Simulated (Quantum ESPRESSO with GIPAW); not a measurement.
# Diamagnetic susceptibility of cubic high-pressure MgF₂ from Slater orbitals, and its bulk contribution to NMR shielding

## Problem

Magnesium fluoride with space group Pa-3 is the dense cubic high-pressure modification, with a distorted fluorite structure; the ordinary form has the rutile structure. In a magnetic field its closed-shell ions acquire a weak moment opposed to the field. An NMR spectroscopist needs the size of this moment because the magnetised sample shifts the field at all its nuclei together. This shift depends on the shape of the sample and must be known before shieldings from different samples, or from calculation and experiment, are compared.

Treat the crystal as Mg²⁺ and F⁻ ions with Slater orbitals, and count only the 2s and 2p electrons.

| quantity | symbol | value | unit | origin |
| --- | --- | --- | --- | --- |
| volume per formula unit | $v$ | 26.99 | Å³ | from the cell |

Constants: $m_0$ = 9.1094×10⁻³¹ kg; $N_A$ = 6.0221×10²³ 1/mol; $e$ = 1.6022×10⁻¹⁹ C; $a_B$ = 0.52918 Å.

1. Express the molar susceptibility through the mean square radii of the electron shells.
2. Evaluate it for MgF₂ and find which ion governs the result.
3. Find the uniform part of the NMR shielding in a spherical sample. What becomes of it in a thin plate normal to the field?
4. Judge from a linear-response calculation how far the ionic estimate can be trusted.

## Larmor rotation of a closed shell

A field $B$ along $z$ sets the electron cloud of an ion rotating at the Larmor frequency $eB/2m_0$. Each electron then carries the moment

$$\mu=-\frac{e^2}{4m_0}\langle x^2+y^2\rangle B=-\frac{e^2}{6m_0}\langle r^2\rangle B .$$

The second form assumes a spherical shell, for which $\langle x^2+y^2\rangle=\tfrac23\langle r^2\rangle$. Radii are measured from the ion's own nucleus, and the ions are taken as independent. Bonding that makes the shells non-spherical adds a positive Van Vleck term, which is dropped here. Summed over one mole, in cgs volume units,

$$\chi_M=-N_A\frac{\mu_0}{4\pi}\frac{e^2}{6m_0}\sum\langle r^2\rangle .$$

A Slater orbital has the radial form $r^{n^*-1}e^{-\zeta r}$ with $\zeta=(Z-S)/(n^*a_B)$. Its mean square radius is

$$\langle r^2\rangle=\frac{(2n^*+1)(2n^*+2)}{4\zeta^2}=\frac{n^{*2}(n^*+\tfrac12)(n^*+1)}{(Z-S)^2}\,a_B^2 .$$

## Radii of the two ions

In both ions an electron of the 2s2p group is screened by seven others of the group and by two 1s electrons, so $S=7\times0.35+2\times0.85=4.150$.

Shells of the ions that the datasets treat as valence (bare cations drop out); Slater's rules: 0.35 for each other electron of the group (0.30 in 1s); for s and p, 0.85 for the shell below and 1.00 for deeper ones; for d and f, 1.00 for all groups before; n* = 1, 2, 3, 3.7, 4.0, 4.2 (formal charges and Slater's rules, model):

| ion | per formula unit | group | electrons | Z | screening S | n* |
| --- | --- | --- | --- | --- | --- | --- |
| Mg²⁺ | 1 | 2s2p | 8 | 12 | 4.150 | 2 |
| F⁻ | 2 | 2s2p | 8 | 9 | 4.150 | 2 |

With $\mu_0/4\pi=10^{-7}\ \mathrm{N/A^2}$, the constants combine to

$$c=N_A\frac{\mu_0}{4\pi}\frac{e^2a_B^2}{6m_0}
=\frac{(6.0221\times10^{23})(10^{-7})(1.6022\times10^{-19})^2(0.52918\times10^{-10})^2}{6\,(9.1094\times10^{-31})}\ \mathrm{m^3/mol},$$

which is $7.920\times10^{-13}\ \mathrm{m^3/mol}$, or $0.7920\times10^{-6}\ \mathrm{cm^3/mol}$.

The sums of $\langle r^2\rangle/a_B^2$ per formula unit are, for the one Mg²⁺ ion,

$$u_1=\frac{8\times2^2\times2.5\times3}{(12-4.150)^2}=3.895,$$

and for the two F⁻ ions,

$$u_2=\frac{2\times8\times2^2\times2.5\times3}{(9-4.150)^2}=20.41 .$$

The molar susceptibility follows:

$$\chi_M=-c\,(u_1+u_2)=-0.7920\times(3.895+20.41)\times10^{-6}=-19.2\times10^{-6}\ \mathrm{cm^3/mol}.$$

Fluoride governs the result: its two ions contribute about five times as much as the magnesium ion. All three ions have the same number of electrons, but the smaller nuclear charge of fluorine leaves its shell wider.

## The field inside the magnetised sample

Dividing by the volume of one mole, with $1\ \text{Å}^3=10^{-24}\ \mathrm{cm^3}$, gives the dimensionless cgs susceptibility

$$\chi_V=\frac{\chi_M}{vN_A}=\frac{-19.2\times10^{-6}}{26.99\times10^{-24}\times6.0221\times10^{23}}=-1.18\times10^{-6}.$$

In an ellipsoid with demagnetising factor $N$ along the applied field $B$, the internal field strength is $H=B-4\pi NM$. The mean induction is $H+4\pi M=B+4\pi(1-N)M$, where $M=\chi_VB$ to first order. A sphere has $N=1/3$, so the induced field is $(8\pi/3)\chi_VB$ and the shielding is

$$\sigma_{bulk}=-\frac{8\pi}{3}\chi_V=-\frac{8\pi}{3}\times(-1.18\times10^{-6})=9.89\ \mathrm{ppm}.$$

This part is the same at Mg and F nuclei and cancels from differences between sites in one sample. In a thin plate normal to the field, $N=1$ and the uniform part vanishes.

The uniform part is here the mean induction, which has to be added to the part of the induced field that varies within the cell. The bulk susceptibility shift of NMR practice has a different zero. It counts only the matter outside a small sphere around the nucleus, which gives the field $4\pi(\tfrac13-N)\chi_VB$. The corresponding shielding is zero for a spherical sample and $\frac{8\pi}{3}\chi_V=-9.89$ ppm for the plate. Both conventions give the same difference between sphere and plate, but they must not be mixed.

| step | symbol | value | unit |
| --- | --- | --- | --- |
| prefactor N_A (μ₀/4π) e² a₀²/6m, in 10⁻⁶ cm³/mol | $c$ | 0.7920 | 10⁻⁶ cm³/mol |
| Σ⟨r²⟩/a₀² of Mg²⁺ 2s2p, per formula unit | $u_1$ | 3.895 | – |
| Σ⟨r²⟩/a₀² of F⁻ 2s2p, per formula unit | $u_2$ | 20.41 | – |
| molar susceptibility | $\chi_M$ | −19.2 | 10⁻⁶ cm³/mol |
| volume susceptibility, cgs | $\chi_V$ | −1.18 | 10⁻⁶ |
| shielding from the uniform part, spherical sample | $\sigma_{bulk}$ | 9.89 | ppm |

## Comparison with linear response

The reference is a density-functional calculation (PBEsol) of the magnetic response by the GIPAW method. It too counts only valence electrons, so the same shells are compared. Only the atoms were relaxed, in a fixed cell with the volume $v$ used above. The calculation gives two values, from two expressions for the susceptibility that differ because augmentation terms are neglected.

| quantity | by hand | reference | unit | hand value less reference |
| --- | --- | --- | --- | --- |
| molar susceptibility per formula unit | −19.2 | −19.3 (a) | 10⁻⁶ cm³/mol | +0.10 (+0.5 %) |
| molar susceptibility per formula unit | −19.2 | −19.9 (b) | 10⁻⁶ cm³/mol | +0.70 (+3.5 %) |

(a) Full calculation: Quantum ESPRESSO with GIPAW, PBEsol, k mesh 3×3×3, GIPAW linear response, valence electrons of the datasets, scalar-relativistic, structure relaxed in this work, starting from the measured cell, first of the program's two expressions.

(b) Full calculation: Quantum ESPRESSO with GIPAW, PBEsol, k mesh 3×3×3, GIPAW linear response, valence electrons of the datasets, scalar-relativistic, structure relaxed in this work, starting from the measured cell, second expression; the spread shows the neglect of augmentation terms.

The estimate is slightly less negative than both values. It misses the nearer one by less than the two differ from each other, and this counts as agreement.

The half per cent is a difference of rounded values. Before rounding, the hand value is −0.7920 × (3.895 + 20.41) = −19.25, and the miss is nearer 0.05 than 0.10. Neither figure is the accuracy of the model. Since $\langle r^2\rangle$ varies as $(Z-S)^{-2}$, a change of only 0.01 in Slater's constant 0.35 shifts $S$ by 0.07 and the susceptibility by about 3 %. The radius also weighs the outer tail of the orbital, where a single exponential is crude. A more diffuse fluoride tail would make $\chi_M$ more negative, whereas compression by the crystal and the Van Vleck term would make it less so. The agreement therefore supports the total, not each assumption behind it.

About 10 ppm is thus a usable value for the uniform part in a spherical sample at this volume. It is meant to be added to a calculated shielding that leaves this part out. It is not the usual bulk correction to a measured shift, which is zero for a sphere. The reference was run without the shape term, so $\sigma_{bulk}$ is tested only through the susceptibility. The spread of the two reference values corresponds to about 0.3 ppm and does not cover errors from the k mesh or the functional. The omitted 1s shells would add only a little, because their electrons lie much closer to the nuclei.

## Range of validity

The formula holds for insulators made of nearly spherical closed-shell ions, in fields weak enough for the response to be linear. Temperature enters only through the volume, as long as paramagnetic impurities are few; otherwise their Curie term takes over on cooling. Doping that introduces open shells or mobile carriers calls for spin and conduction-electron terms.

Pressure exposes a limit specific to this crystal. The model gives the dense cubic phase and the rutile phase the same $\chi_M$, and only $\chi_V$ changes with density. The value of $\sigma_{bulk}$ therefore belongs to the volume in the first table. The calculation of the pressure in this cell is left out here, so no pressure is assigned to the result. Once compression appreciably alters the fluoride shells, or covalent bonding makes them non-spherical, a linear-response calculation for the crystal must replace the sum over ions.

The uniform shielding does not depend on the size of the sphere. For other shapes the factor $4\pi(1-N)$ replaces $8\pi/3$; in bodies that are not ellipsoids the induced field varies from place to place and broadens the line.

Wall times in the study that this comes from, which may hold more runs than are used here (PBEsol, MgF2, 12 atoms, k-mesh 3×3×3), all on 4 MPI ranks of Arm Neoverse V1, shared host:

| program | run | cutoff | runs | wall time |
| --- | --- | --- | --- | --- |
| Quantum ESPRESSO's pw.x | SCF | 65 Ry | 2 | 11 to 13 s each |
| Quantum ESPRESSO's pw.x | relaxation of atoms | 55 Ry | 1 | 9.7 s |
| Quantum ESPRESSO's gipaw.x | NMR shieldings | 65 Ry | 1 | 3.1 min |

Each time is that of one step. Some steps read the files of earlier runs, which need not all be listed here.

[Starting structures of one or more of these runs were taken from the Crystallography Open Database.]

[This study's Quantum ESPRESSO runs used a patched development version (8.0dev).]
